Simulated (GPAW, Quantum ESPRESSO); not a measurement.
A computed O K-edge spectrum of one site in a crystal of Li, Mn and O, with its zero at a photon energy of about 525.4 eV (LDA puts this hole about 4 eV below PBE, itself good to a few eV). Method: GPAW, LDA, excited-electron core hole (neutral cell) in a small cell, dipole transitions, broadening that rises with energy.

Energy from the lowest empty level; intensity scaled to a mean of 1 over the first 20 eV:

| E (eV) | intensity |
| --- | --- |
| -2.0 | 0.00 |
| -1.0 | 0.01 |
| 0.0 | 0.82 |
| 1.0 | 1.46 |
| 2.0 | 0.60 |
| 3.0 | 0.37 |
| 4.0 | 0.12 |
| 5.0 | 0.56 |
| 6.0 | 1.49 |
| 7.0 | 1.84 |
| 8.0 | 1.98 |
| 9.0 | 2.26 |
| 10.0 | 2.21 |
| 11.0 | 1.55 |
| 12.0 | 1.00 |
| 13.0 | 0.69 |
| 14.0 | 0.59 |
| 15.0 | 0.53 |
| 16.0 | 0.46 |
| 17.0 | 0.47 |
| 18.0 | 0.49 |
| 19.0 | 0.44 |
| 20.0 | 0.39 |
| 21.0 | 0.40 |
| 22.0 | 0.48 |
| 23.0 | 0.57 |
| 24.0 | 0.64 |
| 25.0 | 0.72 |
| 26.0 | 0.88 |
| 27.0 | 1.10 |
| 28.0 | 1.28 |
| 29.0 | 1.34 |
| 30.0 | 1.27 |
| 31.0 | 1.13 |
| 32.0 | 0.96 |

Which coordination does this site have?

A K edge sees empty p states; the first features are O p mixed into the empty d states of the Mn neighbours, and the broad ones above probably into the cations' higher empty bands. It is atom 2 of LiMnO2 (C2/m), with 2 Mn at 1.92 Å, 2 Li at 2.09 Å, 1 Li at 2.26 Å and 1 Mn at 2.33 Å (distorted octahedral, site symmetry m). Its main maxima below 24 eV lie at 0.6 eV (1.85), 2.4 eV (0.85) and 9.5 eV (2.33). A near-edge spectrum doesn't fix the structure by itself; it is matched against candidates. The hole lies in one spin channel, while the script sums the empty states of both and takes the lower zero; where the two channels are split, this blurs and shifts the curve. The unit cell's mesh shows no gap over 0.35 eV. That is right for a metallic compound; for a small-gap or correlated insulator it would be the fault of the functional or of the assumed magnetic order, and the hole would be screened too well. The spins start ferromagnetically in a simple order, which needn't be the measured one; gap and edge can depend on it. The holes are only 5.6 Å apart, so the shape is probably not converged with cell size; no larger cell was run here. The mesh is coarse (0.32 Å⁻¹ between points), so small maxima may be mesh ripples. The structure is a computed Materials Project entry and may be a hypothetical form.

Wall times of the underlying runs (GPAW, LDA, spin-polarised, LiMnO2, cutoff 500 eV), all on 4 MPI ranks of Intel Xeon 6975P-C (Granite Rapids), shared host:

| run | atoms | k-mesh | spectrum's k-mesh | empty bands | core hole | wall time |
| --- | --- | --- | --- | --- | --- | --- |
| SCF | 4 | 10×10×5 | – | – | – | 18 s |
| core-level spectrum | 16 | 4×4×4 | 5×4×5 | 110 | XCH | 3 min |

[Hosts, paths, dates, database ids (printed as entryN), source tags and the programs' standing remarks are cut or masked in the printed files.]

[Lists of maxima count a maximum above −3 eV only where it reaches 4 % of the highest in the window and stands out from its surroundings by 2 % of it (1.5 % where it reaches 55 %); shoulders and weaker maxima are passed over, and of the rest the first, up to two pre-edge ones and the few strongest are named.]

[This study's Quantum ESPRESSO runs used version 7.5.]
